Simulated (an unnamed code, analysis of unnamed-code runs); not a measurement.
# Reproducing a measured optical absorption band: F centre in CaF2, part 2 of 2

Aim: the optical absorption band of the F centre in CaF2, to be set beside the measurement. Set-up: PBE, 96-site cell, PBE lattice, 420 eV, k: the zone centre alone. The model is a cell of 96 host atoms with 1 F taken out. The excitation energy is a difference of total energies with one electron moved up within one spin channel. A local or semilocal functional is the cheapest first rung.

unnamed code; PBE, 96-site cell, PBE lattice, 420 eV, k: the zone centre alone.

So far, integral of the absolute spin density (μB): step 2 (relaxation, charge 0) 1.01.

## 3. Ground state

Both spins' levels are needed to pick the two between which the electron moves, so the ground state is solved with empty bands.

This step: plane-wave PAW DFT, PBE; single point of a defect supercell.

The input, ground/input.yaml:

```yaml
crystal:
  lattice:
    - [11.02087045, 0.0, 0.0]
    - [0.0, 11.02087045, 0.0]
    - [0.0, 0.0, 11.02087045]
  atoms:
    - { symbol: Ca, position: [4.337e-05, 4.337e-05, 4.337e-05] }
    - { symbol: Ca, position: [0.000441324, 0.25004043, 0.25004043] }
[... 3 atom lines left out ...]
    - { symbol: F, position: [0.127552256, 0.375, 0.375] }
    - { symbol: F, position: [0.375, 0.127552256, 0.375] }
    - { symbol: F, position: [0.375, 0.375, 0.127552256] }
    - { symbol: F, position: [0.124499728, 0.124499728, 0.375532346] }
[... 1 atom line left out ...]
    - { symbol: F, position: [0.375532346, 0.124499728, 0.124499728] }
[... 3 atom lines left out ...]
    - { symbol: Ca, position: [0.248080091, 0.248080091, 0.501919909] }
[... 3 atom lines left out ...]
    - { symbol: F, position: [0.375, 0.375, 0.622447744] }
[... 6 atom lines left out ...]
    - { symbol: Ca, position: [0.248080091, 0.501919909, 0.248080091] }
[... 3 atom lines left out ...]
    - { symbol: F, position: [0.375, 0.622447744, 0.375] }
[... 18 atom lines left out ...]
    - { symbol: Ca, position: [0.501919909, 0.248080091, 0.248080091] }
[... 3 atom lines left out ...]
    - { symbol: F, position: [0.622447744, 0.375, 0.375] }
[... 30 atom lines left out ...]
    - { symbol: Ca, position: [0.501919909, 0.501919909, 0.501919909] }
[... 10 atom lines left out ...]
    - { symbol: F, position: [0.875, 0.875, 0.875] }
basis:
  ecutwfc: 420
  xc_grid: 2
hamiltonian:
  xc: pbe
kpoints:
  mp_grid: { grid: [1, 1, 1] }
magnetization:
  spin_polarized: true
  initial_magnetization: 1
  spin_locking: { lock_magnetization: hard }
scf:
  occupations: { method: fermi_dirac, width: 0.01 }
  max_iter: 120
  n_extra_bands: 30
  lower_state_search: "off"
output:
  forces: true
  eigenvalues: true
  eigenstates: { localisation: true }
checkpoint:
  read: "../relax.run"
  write: "../ground.run"
  compress: false
  write_wavefunctions: true
  write_every: 100000
```

Command:

```console
> dft run input.yaml --threads 2 --pin off --max-ram 4710MiB --backend cpu --events-out ev --progress --plain --runs-dir out
```

Numbers of over 12 decimals in the logs are rounded to 6 here.

The log of the run:

```text
[...]
Warning: the band count 411 (scf.n_extra_bands) hosts the net moment |M| = 1.0000 μB (N_el = 761) but caps the reachable moment at 2·n_bands − N_el = 61.0000 μB, below the 476 bands that the automatic rule leaves for it — a moment growing past the seed, or [...]
[...]
Crystal: 95 atoms, lattice volume = 1338.590 Å³
Basis set: ecut = 420 eV, 26145 PW (Γ), exchange–correlation on 150×150×150 points (8 copies of the dense FFT grid, shifted against one another)
Bands: 411, of which v1, the nominal top of the filled ones, is band 381 counted from 1 (380 counted from 0)
Symmetry: 24 space group operations
[...]
k-points: 1
[...]
Starting moments: Σ|m| = 1 μB on 95 of 95 sites; this step starts from the density that it was given
[...]
--- Forces (eV/Å), atoms counted from 1 ---
  atom   1  Ca     0.00024100     0.00024100     0.00024100
  atom   2  Ca    -0.00567749    -0.00459619    -0.00459619
  [... 3 atoms left out ...]
  atom   6  F      0.00522969     0.00000000     0.00000000
  atom   7  F     -0.00000000     0.00522969    -0.00000000
  atom   8  F     -0.00000000     0.00000000     0.00522969
  [... 6 atoms left out ...]
  atom  15  Ca     0.01067397     0.01067397    -0.01067397
  [... 3 atoms left out ...]
  atom  19  F     -0.00000000     0.00000000    -0.00522969
  [... 6 atoms left out ...]
  atom  26  Ca     0.01067397    -0.01067397     0.01067397
  [... 3 atoms left out ...]
  atom  30  F     -0.00000000    -0.00522969    -0.00000000
  [... 18 atoms left out ...]
  atom  49  Ca    -0.01067397     0.01067397     0.01067397
  [... 3 atoms left out ...]
  atom  53  F     -0.00522969     0.00000000     0.00000000
  [... 30 atoms left out ...]
  atom  84  Ca    -0.01067397    -0.01067397    -0.01067397
  [... 11 atoms left out ...]
  max |Σ_I F_I| component: 9.54e-18 eV/Å
--- Band table (eV) ---
[...]
[key lines of the parts left out:]
SCF converged after 2 iterations
Magnetization: 1.0000 μB (381.0000 up, 380.0000 down)
Free energy (F): -109261.733422 eV
Fermi energy:    9.086889 (↑ 9.455807, ↓ 6.306584) eV
```

It took 42 s on 2 threads of Arm Neoverse V1, shared host; peak memory 2.8 GiB.

Numbers from this step:

```
free energy                           : -109261.7334 eV
total moment                          : 1 μB
integral of the absolute spin density : 1.012 μB
spin contamination                    : 4.60e-4
```

States next to the filling edge at the first k-point, on the run's own zero (eigenstates.tsv). The participation number counts the atoms that a state is spread over, of 95; bands count from 0.

```csv
spin,band,energy (eV),occupation,participation,largest share on,share
down,374,2.930,1.00,49.2,F18,0.03
down,375,2.930,1.00,49.5,F90,0.03
down,376,2.930,1.00,48.8,F41,0.02
down,377,3.005,1.00,60.1,F81,0.02
down,378,3.005,1.00,60.0,F91,0.02
down,379,3.005,1.00,60.1,F33,0.02
down,380,9.597,0.00,19.2,Ca15,0.09
down,381,10.513,0.00,56.3,Ca15,0.05
down,382,11.016,0.00,51.9,Ca49,0.06
down,383,11.016,0.00,53.2,Ca84,0.06
down,384,11.016,0.00,58.3,Ca15,0.05
up,375,2.929,1.00,49.5,F35,0.03
up,376,2.929,1.00,48.9,F23,0.03
up,377,3.004,1.00,59.5,F93,0.02
up,378,3.004,1.00,59.6,F92,0.02
up,379,3.004,1.00,59.5,F41,0.02
up,380,8.576,1.00,10.4,Ca15,0.14
up,381,10.335,0.00,89.4,Ca15,0.02
up,382,10.942,0.00,32.3,Ca15,0.08
up,383,10.942,0.00,31.4,Ca49,0.09
up,384,10.942,0.00,32.6,Ca15,0.08
up,385,11.213,0.00,52.1,Ca37,0.05
```

Under PBE at the zone centre alone, the highest filled state is spin up, spread over 10 of 95 atoms, and the lowest empty one, 1.02 eV above it, is spin down, spread over 19 of 95 atoms.

The atoms' spheres hold 0.21 of the 1 μB, none over 0.03 μB.

## 4. Excited state at the ground state's structure

One electron is moved to the upper level and held there by its overlap; at the ground state's structure the energy difference is the vertical absorption.

This step: plane-wave PAW DFT, PBE; single point of a defect supercell.

excited/input.yaml, as its differences from ground/input.yaml of step 3:

```diff
@@ -43,4 +43,9 @@
 scf:
-  occupations: { method: fermi_dirac, width: 0.01 }
-  max_iter: 120
+  occupations:
+    method: fermi_dirac
+    width: 0.01
+    excite:
+      from: { channel: up, k: 0, band: v1, track: overlap }
+      to: { channel: up, k: 0, band: [c2, c4], track: overlap }
+  max_iter: 150
   n_extra_bands: 30
@@ -49,7 +54,5 @@
   forces: true
-  eigenvalues: true
-  eigenstates: { localisation: true }
 checkpoint:
-  read: "../relax.run"
-  write: "../ground.run"
+  read: "../ground.run"
+  write: "../excited.run"
   compress: false
```

The log of the run:

```text
[...]
Crystal: 95 atoms, lattice volume = 1338.590 Å³
Basis set: ecut = 420 eV, 26145 PW (Γ), exchange–correlation on 150×150×150 points (8 copies of the dense FFT grid, shifted against one another)
Bands: 411, of which v1, the nominal top of the filled ones, is band 381 counted from 1 (380 counted from 0)
Symmetry: 24 space group operations
[...]
k-points: 1
Excitation: hole v1 ↑ at k 0, (0, 0, 0); particle c2 to c4 ↑ at k 0, (0, 0, 0); 1.000000e0 electrons a cell; the bands as a deck names them, k counted from 0 among the points solved; in brackets its point in fractional reciprocal coordinates
[...]
--- Forces (eV/Å), atoms counted from 1 ---
  atom   1  Ca     0.00487517     0.00487517     0.00487517
  atom   2  Ca     0.00546855    -0.05769804    -0.05769804
  [... 3 atoms left out ...]
  atom   6  F      0.33508776    -0.00000000    -0.00000000
  atom   7  F     -0.00000000     0.33508776     0.00000000
  atom   8  F     -0.00000000     0.00000000     0.33508776
  [... 6 atoms left out ...]
  atom  15  Ca    -0.37715214    -0.37715214     0.37715214
  [... 3 atoms left out ...]
  atom  19  F     -0.00000000     0.00000000    -0.33508776
  [... 6 atoms left out ...]
  atom  26  Ca    -0.37715214     0.37715214    -0.37715214
  [... 3 atoms left out ...]
  atom  30  F     -0.00000000    -0.33508776    -0.00000000
  [... 18 atoms left out ...]
  atom  49  Ca     0.37715214    -0.37715214    -0.37715214
  [... 3 atoms left out ...]
  atom  53  F     -0.33508776     0.00000000    -0.00000000
  [... 30 atoms left out ...]
  atom  84  Ca     0.37715214     0.37715214     0.37715214
  [... 11 atoms left out ...]
  max |Σ_I F_I| component: 1.47e-16 eV/Å
--- Band table (eV) ---
[...]
[key lines of the parts left out:]
Converged-ψ floor refinement (derivative, response, wavefunction or occupation consumer): ⟨swp⟩=1.5  Hψ=1647  notcnv=0
SCF converged after 13 iterations
Magnetization: 1.0000 μB (381.0000 up, 380.0000 down)
Free energy (F): -109259.266627 eV
Fermi energy:    5.900250 (↑ 6.713958, ↓ 5.897240) eV  (of the remaining states, beside the excitation)
```

Run time: 1.9 min. Hardware: 2 threads; peak memory 2.8 GiB.

Reading the cycles: dr2 is the Hartree energy of the density residual (eV), the measure of convergence; HF is the Harris–Foulkes estimate of the energy, which meets the free energy F at convergence.

This step gave:

```
free energy                           : -109259.2666 eV
total moment                          : 1 μB
integral of the absolute spin density : 1.004 μB
spin contamination                    : 5.23e-4
```

## 5. Results

| Property | Result |
| --- | --- |
| difference of the two Kohn-Sham levels | 2.37 eV |
| vertical absorption energy | 2.47 eV |
| time of the whole chain | 6.9 min on 2 threads |

In words: Vertical absorption energy: computed 2.47 eV, measured 3.3 eV; 0.83 eV below the measurement. The excited 2p-like state of an F centre is diffuse and lies near the conduction band, so small cells and semilocal functionals mix it with band states. The measured peak is a vertical transition broadened by phonons.

[Logs are printed without paths, hosts, clocks, repeated set-up lines and the standing remarks that a program may print on its own settings, such as how far it seeks lower states.]

[Hosts, paths, dates, database ids (printed as entryN), source tags and the programs' standing remarks are cut or masked in the printed files.]

[For some hosts the program warned that the k-mesh of the response run may be too coarse for force constants and the static dielectric constant; such warnings are not shown here.]
